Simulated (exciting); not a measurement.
**Core excitons at the F K edge of K2HfF6**

How far do the exchange and direct terms reshape the F K edge of K2HfF6?

Method: X-ray absorption, core-level Bethe-Salpeter equation, exchange and statically screened direct term, Tamm-Dancoff, all-electron LAPW+lo LDA, in exciting sodium.

## Step 1: The structure

Symmetry: P-62m, No. 189, hexagonal system. Conventional cell: a = 6.520 Å, b = 6.520 Å, c = 3.500 Å, α = 90.00°, β = 90.00°, γ = 120.00°. Nearest to Hf lie 9 F at 2.07 to 2.25 Å. K has 9 F at 2.64 to 2.83 Å nearest. Nearest to F lie 1 Hf at 2.07 Å and 4 K at 2.83 Å. F has 2 Hf at 2.25 Å and 2 K at 2.64 Å nearest. Farther neighbours and most contacts between anions are not listed.

Coordinates:

```cif
data_structure
_symmetry_space_group_name_H-M 'P 1'
_symmetry_Int_Tables_number 1
_cell_length_a 6.5204
_cell_length_b 6.5204
_cell_length_c 3.5002
_cell_angle_alpha 90.000
_cell_angle_beta 90.000
_cell_angle_gamma 120.000
_cell_volume 128.88
loop_
_atom_site_label
_atom_site_type_symbol
_atom_site_fract_x
_atom_site_fract_y
_atom_site_fract_z
_atom_site_occupancy
Hf1 Hf 0.00000 0.00000 0.00000 1
K2 K 0.33333 0.66667 0.50000 1
K3 K 0.66667 0.33333 0.50000 1
F4 F 0.00000 0.68180 0.00000 1
F5 F 0.31820 0.31820 0.00000 1
F6 F 0.68180 0.00000 0.00000 1
F7 F 0.21636 0.00000 0.50000 1
F8 F 0.78364 0.78364 0.50000 1
F9 F 0.00000 0.21636 0.50000 1
```

Differences between curves are given as r.m.s. difference over r.m.s. height.

## Step 2: The self-consistent potential

The species files are the program's own, with muffin-tin radii set in the input.

input.xml reads:

```
<input>
  <title>K2HfF6</title>
  <structure speciespath="." autormt="false" epslat="1.0e-5">
    <crystal>
      <basevect>12.3218615626 0.0000000000 0.0000000000</basevect>
      <basevect>-6.1609307813 10.6710451350 0.0000000000</basevect>
      <basevect>0.0000000000 0.0000000000 6.6145138665</basevect>
    </crystal>
    <species speciesfile="Hf.xml" rmt="2.205">
      <atom coord="0.0000000000 0.0000000000 0.0000000000"/>
    </species>
    <species speciesfile="K.xml" rmt="2.425">
      <atom coord="0.3333333333 0.6666666667 0.5000000000"/>
      <atom coord="0.6666666667 0.3333333333 0.5000000000"/>
    </species>
    <species speciesfile="F.xml" rmt="1.598">
      <atom coord="0.0000000000 0.6818050000 0.0000000000"/>
      <atom coord="0.3181950000 0.3181950000 0.0000000000"/>
      <atom coord="0.6818050000 0.0000000000 0.0000000000"/>
      <atom coord="0.2163610000 0.0000000000 0.5000000000"/>
      <atom coord="0.7836390000 0.7836390000 0.5000000000"/>
      <atom coord="0.0000000000 0.2163610000 0.5000000000"/>
    </species>
  </structure>
  <groundstate do="fromscratch" xctype="LDA_PW" ngridk="3 3 4" rgkmax="6.5" gmaxvr="14" nempty="8" swidth="0.001" maxscl="100" epsengy="1e-5"/>
</input>
```

Launch:

```
OMP_NUM_THREADS=1 mpirun -n 2 exciting
```

Numbers of over 12 decimals in the logs are rounded to 6 here.

The program printed:

```text
EXCITING SODIUM started
********************************************************************************
* Ground-state run starting from atomic densities                              *
********************************************************************************
+ Starting initialization                                                      +
[... lattice and species ...]
 Spin treatment                             :    spin-unpolarised
 Number of Bravais lattice symmetries       :      24
[...]
valence-band maximum at   11      0.3333  0.3333  0.5000
     conduction-band minimum at    1      0.0000  0.0000  0.0000
+ Self-consistent loop stopped                                                 +
 STATE.OUT is written
********************************************************************************
* Groundstate module stopped                                                   *
********************************************************************************
 Total time spent (seconds)                 :       239.92
| EXCITING SODIUM stopped                                                      =
[key lines of the parts left out:]
Total energy                               :    -16886.79853591
Fermi energy                               :         0.12279679
```

The job ended after 4 min (2 MPI ranks of Arm Neoverse V2, shared host).

The mesh shows a gap of 6.50 eV. Core levels (Dirac, from the valence top):

| atom | level | energy (eV) |
| --- | --- | --- |
| F | 1s1/2 | -647.1 |

## Step 3: A richer basis for the empty states

Each species file gets more local orbitals, built from u and its energy derivative at 0.15 Ha and u at 0.9 Ha.

input.xml is that of step 2.

SPECIES.xml, added lines reads:

```
<lo l="L">  <!-- L = 0, 1, 2, and 3 from Cs on -->
  <wf matchingOrder="0" trialEnergy="0.1500" searchE="false"/>
  <wf matchingOrder="1" trialEnergy="0.1500" searchE="false"/>
  <wf matchingOrder="0" trialEnergy="0.9000" searchE="false"/>
</lo>
```

Launch:

```
OMP_NUM_THREADS=1 mpirun -n 2 exciting
```

The program printed:

```text
EXCITING SODIUM started
********************************************************************************
* Ground-state run starting from atomic densities                              *
********************************************************************************
+ Starting initialization                                                      +
[... lattice and species ...]
 Spin treatment                             :    spin-unpolarised
 Number of Bravais lattice symmetries       :      24
[...]
valence-band maximum at   12      0.6667  0.6667  0.5000
     conduction-band minimum at    1      0.0000  0.0000  0.0000
+ Self-consistent loop stopped                                                 +
 STATE.OUT is written
********************************************************************************
* Groundstate module stopped                                                   *
********************************************************************************
 Total time spent (seconds)                 :       267.25
| EXCITING SODIUM stopped                                                      =
[key lines of the parts left out:]
Total energy                               :    -16886.80129174
Fermi energy                               :         0.12332174
```

Wall time 4.5 min (2 MPI ranks).

Against the first ground state the total energy moves by -8 meV an atom and the gap by -0.02 eV.

## Step 4: Screening, kernels and BSE for F atom 7

The absorber has 2 Hf at 2.25 Å and 2 K at 2.64 Å (distorted tetrahedral, site symmetry m2m).

input.xml, as its differences from that of step 3:

```diff
@@ -24,3 +24,20 @@
   </structure>
-  <groundstate do="fromscratch" xctype="LDA_PW" ngridk="3 3 4" rgkmax="6.5" gmaxvr="14" nempty="8" swidth="0.001" maxscl="100" epsengy="1e-5"/>
+  <groundstate do="skip" xctype="LDA_PW" ngridk="3 3 4" rgkmax="6.5" gmaxvr="14" nempty="8" swidth="0.001" maxscl="100" epsengy="1e-5"/>
+  <xs xstype="BSE" ngridk="2 2 4" ngridq="2 2 4" vkloff="0.097 0.273 0.493" rgkmax="6.5" nempty="62" gqmax="3" lmaxapwwf="5" lmaxemat="2" broad="0.01654" tevout="true">
+    <energywindow intv="23.582 25.199" points="439"/>
+    <screening screentype="full" nempty="92"/>
+    <BSE xas="true" xasspecies="3" xasatom="4" xasedge="K" bsetype="singlet" nstlxas="1 58"/>
+    <qpointset>
+      <qpoint>0 0 0</qpoint>
+    </qpointset>
+    <plan>
+      <doonly task="xsgeneigvec"/>
+      <doonly task="writepmatxs"/>
+      <doonly task="scrgeneigvec"/>
+      <doonly task="scrwritepmat"/>
+      <doonly task="screen"/>
+      <doonly task="scrcoulint"/>
+      <doonly task="exccoulint"/>
+    </plan>
+  </xs>
 </input>
```

input.xml for the last start (plan only) reads:

```
  <plan>
    <doonly task="bse"/>
  </plan>
```

Launch:

```
OMP_NUM_THREADS=1 mpirun -n 2 exciting
OMP_NUM_THREADS=2 exciting
```

The program printed:

```text
| EXCITING SODIUM started for task xsgeneigvec ( 301)                          =
One-shot GS runs for BSE calculations
One-shot GS runs for k+qmt/2 grids
Info(xsgeneigvec): Generating eigenvectors for Q-point      1
Info(xsgeneigvec): Generation of eigenvectors finished
| EXCITING SODIUM started for task writepmatxs ( 320)                          =
Info(writepmatxs): Momentum matrix elements finished
| EXCITING SODIUM started for task scrgeneigvec ( 401)                         =
One-shot GS runs for BSE calculations
One-shot GS runs for k+qmt/2 grids
[...]
Info(setup_bse_block): Setting up RR part of hamiltonian
Info(setup_bse_block): Singlet spin state
Info(bse): Diagonalizing RR Hamiltonian (TDA)
Info(bse): Invoking Lapack routine ZHEEVR
      1856 eigen solutions found in the interval:
         i1=       1 i2=    1856
Info(bse): Writing excition energies and oscillator strengths to text file.
Info(makespectrum_dist): Making spectrum using formula for coupling with time reversed AR basis.
Info(makespectrum_dist): Using formalism for vanishing momentum transfer.
Info(writederived): Writing quantities derived from the macroscopic dielectric function.
Info(bselauncher): Spectrum finished for iqmt=  1
Info(bselauncher): All done for BSE type singlet
```

It took 20 min on 2 MPI ranks.

Wall time by task: xsgeneigvec 27 s, writepmatxs 9.3 s, scrgeneigvec 24 s, scrwritepmat 8.5 s, screen 3.7 min, scrcoulint 4.3 min, exccoulint 11 min, bse 7 s.

The F K spectrum of F atom 7 (energy from the Kohn–Sham onset, core level to the lowest empty state found on the meshes used, 653.70 eV; the ground-state mesh sets it, and the shifted mesh has its lowest transition 0.50 eV above it; Im ε scaled to the maximum of the singlet run; cut below the end of the band set):

| E (eV) | isotropic | ε ⊥ c | ε ∥ c |
| --- | --- | --- | --- |
| -6.0 | 0.02 | 0.01 | 0.02 |
| -5.5 | 0.02 | 0.02 | 0.03 |
| -5.0 | 0.03 | 0.02 | 0.04 |
| -4.5 | 0.04 | 0.03 | 0.05 |
| -4.0 | 0.05 | 0.04 | 0.07 |
| -3.5 | 0.08 | 0.06 | 0.11 |
| -3.0 | 0.15 | 0.12 | 0.20 |
| -2.5 | 0.34 | 0.30 | 0.43 |
| -2.0 | 0.75 | 0.53 | 1.19 |
| -1.5 | 0.91 | 0.46 | 1.81 |
| -1.0 | 0.43 | 0.29 | 0.70 |
| -0.5 | 0.24 | 0.20 | 0.33 |
| 0.0 | 0.22 | 0.21 | 0.25 |
| 0.5 | 0.23 | 0.22 | 0.25 |
| 1.0 | 0.27 | 0.26 | 0.28 |
| 1.5 | 0.33 | 0.36 | 0.27 |
| 2.0 | 0.30 | 0.37 | 0.15 |
| 2.5 | 0.26 | 0.33 | 0.11 |
| 3.0 | 0.23 | 0.30 | 0.11 |
| 3.5 | 0.22 | 0.26 | 0.13 |
| 4.0 | 0.21 | 0.23 | 0.18 |
| 4.5 | 0.28 | 0.28 | 0.28 |
| 5.0 | 0.28 | 0.29 | 0.25 |
| 5.5 | 0.24 | 0.24 | 0.23 |
| 6.0 | 0.17 | 0.18 | 0.16 |
| 6.5 | 0.15 | 0.16 | 0.12 |
| 7.0 | 0.17 | 0.17 | 0.16 |
| 7.5 | 0.24 | 0.24 | 0.25 |
| 8.0 | 0.27 | 0.31 | 0.20 |
| 8.5 | 0.29 | 0.36 | 0.15 |
| 9.0 | 0.25 | 0.31 | 0.13 |
| 9.5 | 0.28 | 0.35 | 0.15 |
| 10.0 | 0.26 | 0.28 | 0.20 |
| 10.5 | 0.23 | 0.24 | 0.19 |
| 11.0 | 0.21 | 0.20 | 0.22 |
| 11.5 | 0.21 | 0.18 | 0.26 |
| 12.0 | 0.18 | 0.14 | 0.27 |
| 12.5 | 0.17 | 0.12 | 0.27 |
| 13.0 | 0.15 | 0.14 | 0.18 |
| 13.5 | 0.12 | 0.11 | 0.12 |
| 14.0 | 0.10 | 0.10 | 0.10 |
| 14.5 | 0.12 | 0.12 | 0.11 |
| 15.0 | 0.17 | 0.18 | 0.14 |
| 15.5 | 0.17 | 0.18 | 0.14 |
| 16.0 | 0.17 | 0.18 | 0.16 |
| 16.5 | 0.16 | 0.18 | 0.13 |
| 17.0 | 0.16 | 0.17 | 0.14 |
| 17.5 | 0.16 | 0.18 | 0.12 |
| 18.0 | 0.14 | 0.15 | 0.11 |
| 18.5 | 0.12 | 0.14 | 0.09 |
| 19.0 | 0.10 | 0.12 | 0.08 |
| 19.5 | 0.08 | 0.09 | 0.06 |
| 20.0 | 0.07 | 0.08 | 0.05 |
| 20.5 | 0.07 | 0.08 | 0.07 |
| 21.0 | 0.07 | 0.07 | 0.07 |
| 21.5 | 0.07 | 0.07 | 0.06 |
| 22.0 | 0.06 | 0.07 | 0.05 |

Maxima (height): -1.7 eV (1.00), 1.4 eV (0.33), 4.6 eV (0.29), 8.3 eV (0.29), 9.6 eV (0.29) and 15.3 eV (0.17).

The Hamiltonian has 1856 rows. The lowest groups of eigenvalues and the brightest ones, on the scale above (the program counts from the shifted mesh's onset, 0.50 eV higher). Core spinors bring spin-forbidden partners, so dark means forbidden by spin or by symmetry, and the shifted mesh splits states that symmetry would keep together:

| energy (eV) | states within 10 meV | relative strength |
| --- | --- | --- |
| -2.225 | 1 | dark |
| -2.212 | 1 | 0.27 |
| -1.802 | 1 | dark |
| -1.788 | 1 | 0.36 |
| -1.676 | 1 | dark |
| -1.635 | 1 | 1.00 |
| -1.586 | 2 | 0.081 |
| -1.282 | 2 | 0.18 |
| 1.365 | 2 | 0.086 |
| 1.501 | 2 | 0.085 |

## Step 5: Screening, kernels and BSE for F atom 4

The absorber has 1 Hf at 2.07 Å (terminal, site symmetry m2m). The screening of the first site is kept.

input.xml, as its differences from that of step 4:

```diff
@@ -26,5 +26,5 @@
   <xs xstype="BSE" ngridk="2 2 4" ngridq="2 2 4" vkloff="0.097 0.273 0.493" rgkmax="6.5" nempty="62" gqmax="3" lmaxapwwf="5" lmaxemat="2" broad="0.01654" tevout="true">
-    <energywindow intv="23.582 25.199" points="439"/>
+    <energywindow intv="23.572 25.189" points="439"/>
     <screening screentype="full" nempty="92"/>
-    <BSE xas="true" xasspecies="3" xasatom="4" xasedge="K" bsetype="singlet" nstlxas="1 58"/>
+    <BSE xas="true" xasspecies="3" xasatom="1" xasedge="K" bsetype="singlet" nstlxas="1 58"/>
     <qpointset>
@@ -33,7 +33,3 @@
     <plan>
-      <doonly task="xsgeneigvec"/>
       <doonly task="writepmatxs"/>
-      <doonly task="scrgeneigvec"/>
-      <doonly task="scrwritepmat"/>
-      <doonly task="screen"/>
       <doonly task="scrcoulint"/>
```

Launch:

```
OMP_NUM_THREADS=1 mpirun -n 2 exciting
```

The program printed:

```text
| EXCITING SODIUM started for task writepmatxs ( 320)                          =
Info(writepmatxs): Momentum matrix elements finished
| EXCITING SODIUM started for task scrcoulint ( 440)                           =
Info(scrcoulintlauncher): Setting up screened Coulomb interaction matrix W.
Info(scrcoulintlauncher): Using momentum transfer vectors from list :   1 to  1
Info(scrcoulintlauncher): Calculating screened Coulomb interaction matrix W
Info(scrcoulintlauncher): Momentum transfer list index: iqmt=  1
Info(scrcoulintlauncher): Momentum transfer: vqmtl=   0.000   0.000   0.000
Info(scrcoulintlauncher): Calculating RR block of W
Info(scrcoulint): Inspecting occupations...
Info(setranges_modxs): Number of non-reduced k-points:       16
Info(setranges_modxs): Number of states considered:      106
Info(setranges_modxs): Number of (partially) occupied states:        2
Info(setranges_modxs): Highest (partially) occupied states:       43
Info(setranges_modxs): Number of (partially) unoccupied states:       63
Info(setranges_modxs): Lowest (partially) unoccupied states:       44
Info(scrcoulint): Selecting transitions...
Info(select_transitions): Inspecting transitions in the  band interval:
  lowest occupied state:   1
  highest occupied state:   2
  lowest unoccupied state:  44
  highest unoccupied state: 101
  Opening gap with a scissor of:      0.000/H      0.000/eV
Info(select_transitions): Number of participating transitions:    1856
Info(scrcoulint): Size of file SCCLI will be about     0.027269 GB
Info(scrcoulint): Using q-grid
Info(scrcoulint): Number of reduced q-points:      6
Info(scrcoulint): Number of non-reduced q-points:     16
Info(scrcoulint): Calculating W(G1,G2,qr) fourier coefficients
Info(scrcoulint): Calculating W matrix elements
Info(scrcoulintlauncher): Screened coulomb interaction finished for iqmt=   1
| EXCITING SODIUM started for task exccoulint ( 441)                           =
Info(exccoulintlauncher): Setting up exchange interaction matrix V.
Info(exccoulintlauncher): Using momentum transfer vectors from list :   1 to  1
Info(exccoulintlauncher):Calculating exchange interaction matrix V
Info(exccoulintlauncher): Momentum transfer list index: iqmt=  1
Info(exccoulintlauncher): Momentum transfer: vqmtl=   0.000   0.000   0.000
Info(exccoulintlauncher): Calculating RR block of V
Info(exccoulint): Inspecting occupations...
Info(setranges_modxs): Number of non-reduced k-points:       16
Info(setranges_modxs): Number of states considered:      106
Info(setranges_modxs): Number of (partially) occupied states:        2
Info(setranges_modxs): Highest (partially) occupied states:       43
Info(setranges_modxs): Number of (partially) unoccupied states:       63
Info(setranges_modxs): Lowest (partially) unoccupied states:       44
Info(exccoulint): Selecting transitions...
Info(select_transitions): Inspecting transitions in the  band interval:
  lowest occupied state:   1
  highest occupied state:   2
  lowest unoccupied state:  44
  highest unoccupied state: 101
  Opening gap with a scissor of:      0.000/H      0.000/eV
Info(select_transitions): Number of participating transitions:    1856
Info(exccoulint): Size of file EXCLI will be about     0.027269 GB
Abort is in progress...hit ctrl-c again to forcibly terminate
```

Wall time 15 min (2 MPI ranks).

The run was cut off at its time limit.

## Step 6: Coarser mesh

Changed against the first singlet run: k mesh from 2×2×4 to 1×1×2.

input.xml, as its differences from that of step 5:

```diff
@@ -25,6 +25,6 @@
   <groundstate do="skip" xctype="LDA_PW" ngridk="3 3 4" rgkmax="6.5" gmaxvr="14" nempty="8" swidth="0.001" maxscl="100" epsengy="1e-5"/>
-  <xs xstype="BSE" ngridk="2 2 4" ngridq="2 2 4" vkloff="0.097 0.273 0.493" rgkmax="6.5" nempty="62" gqmax="3" lmaxapwwf="5" lmaxemat="2" broad="0.01654" tevout="true">
-    <energywindow intv="23.572 25.189" points="439"/>
+  <xs xstype="BSE" ngridk="1 1 2" ngridq="1 1 2" vkloff="0.097 0.273 0.493" rgkmax="6.5" nempty="62" gqmax="3" lmaxapwwf="5" lmaxemat="2" broad="0.01654" tevout="true">
+    <energywindow intv="23.582 25.199" points="439"/>
     <screening screentype="full" nempty="92"/>
-    <BSE xas="true" xasspecies="3" xasatom="1" xasedge="K" bsetype="singlet" nstlxas="1 58"/>
+    <BSE xas="true" xasspecies="3" xasatom="4" xasedge="K" bsetype="singlet" nstlxas="1 58"/>
     <qpointset>
@@ -33,3 +33,7 @@
     <plan>
+      <doonly task="xsgeneigvec"/>
       <doonly task="writepmatxs"/>
+      <doonly task="scrgeneigvec"/>
+      <doonly task="scrwritepmat"/>
+      <doonly task="screen"/>
       <doonly task="scrcoulint"/>
```

input.xml for the last start (plan only) reads:

```
  <plan>
    <doonly task="bse"/>
  </plan>
```

Launch:

```
OMP_NUM_THREADS=1 mpirun -n 2 exciting
OMP_NUM_THREADS=2 exciting
```

The program printed:

```text
| EXCITING SODIUM started for task xsgeneigvec ( 301)                          =
One-shot GS runs for BSE calculations
One-shot GS runs for k+qmt/2 grids
Info(xsgeneigvec): Generating eigenvectors for Q-point      1
Info(xsgeneigvec): Generation of eigenvectors finished
| EXCITING SODIUM started for task writepmatxs ( 320)                          =
Info(writepmatxs): Momentum matrix elements finished
| EXCITING SODIUM started for task scrgeneigvec ( 401)                         =
One-shot GS runs for BSE calculations
One-shot GS runs for k+qmt/2 grids
[...]
Info(setup_bse_block): Setting up RR part of hamiltonian
Info(setup_bse_block): Singlet spin state
Info(bse): Diagonalizing RR Hamiltonian (TDA)
Info(bse): Invoking Lapack routine ZHEEVR
       232 eigen solutions found in the interval:
         i1=       1 i2=     232
Info(bse): Writing excition energies and oscillator strengths to text file.
Info(makespectrum_dist): Making spectrum using formula for coupling with time reversed AR basis.
Info(makespectrum_dist): Using formalism for vanishing momentum transfer.
Info(writederived): Writing quantities derived from the macroscopic dielectric function.
Info(bselauncher): Spectrum finished for iqmt=  1
Info(bselauncher): All done for BSE type singlet
```

Elapsed: 2.6 min, on 2 MPI ranks.

These settings are cheaper. Against the singlet run the r.m.s. difference is 14 %. The first bright state moves from -2.21 to -2.46 eV. The lowest bare transition of this run lies at 0.79 eV, against 0.50. A coarse mesh samples few band energies, and it inflates the long-range part of the attraction.

| E (eV) | first run | this run |
| --- | --- | --- |
| -5.0 | 0.03 | 0.03 |
| -4.0 | 0.05 | 0.06 |
| -3.0 | 0.15 | 0.17 |
| -2.0 | 0.75 | 0.82 |
| -1.0 | 0.43 | 0.48 |
| 0.0 | 0.22 | 0.19 |
| 1.0 | 0.27 | 0.30 |
| 2.0 | 0.30 | 0.27 |
| 3.0 | 0.23 | 0.19 |
| 4.0 | 0.21 | 0.24 |
| 5.0 | 0.28 | 0.21 |
| 6.0 | 0.17 | 0.13 |
| 7.0 | 0.17 | 0.16 |
| 8.0 | 0.27 | 0.33 |
| 9.0 | 0.25 | 0.24 |
| 10.0 | 0.26 | 0.28 |
| 11.0 | 0.21 | 0.23 |
| 12.0 | 0.18 | 0.17 |
| 13.0 | 0.15 | 0.17 |
| 14.0 | 0.10 | 0.17 |
| 15.0 | 0.17 | 0.22 |
| 16.0 | 0.17 | 0.20 |
| 17.0 | 0.16 | 0.19 |
| 18.0 | 0.14 | 0.10 |
| 19.0 | 0.10 | 0.08 |
| 20.0 | 0.07 | 0.06 |
| 21.0 | 0.07 | 0.06 |
| 22.0 | 0.06 | 0.06 |

## Step 7: Outcome

| Item | Value |
| --- | --- |
| absorber and edge | F K, atom 7 |
| surroundings | 2 Hf at 2.25 Å and 2 K at 2.64 Å (distorted tetrahedral, site symmetry m2m) |
| first bright state | -2.21 eV from the Kohn–Sham onset, on this mesh |
| highest maximum | -1.7 eV |
| cost of the BSE run | 20 min on 2 MPI ranks of Arm Neoverse V2, shared host; the last task ran on as many threads |

**Reading.** A mesh of 16 points doesn't converge binding energies, and fine structure above the first lines is partly noise of the mesh. The kernel cutoff is low for a compact core orbital, so the effect of exchange is a lower bound. The zero comes from the unshifted 3×3×4 ground-state mesh; it is exact only where the band minimum lies on that mesh. The Kohn–Sham onset, 654 eV, is no photon energy: the scale needs a rigid shift. Bands and screening come from semilocal DFT, whose small gap overscreens. Vibrations and energy-dependent lifetimes are left out. The structure is a Materials Project entry, computed there, and may be a hypothetical form.

[Banner, clock and machine lines of the logs are left out without a mark of their own.]

[Logs are printed without paths, hosts, clocks, repeated set-up lines and the standing remarks that a program may print on its own settings, such as how far it seeks lower states.]

[Hosts, paths, dates, database ids (printed as entryN), source tags and the programs' standing remarks are cut or masked in the printed files.]
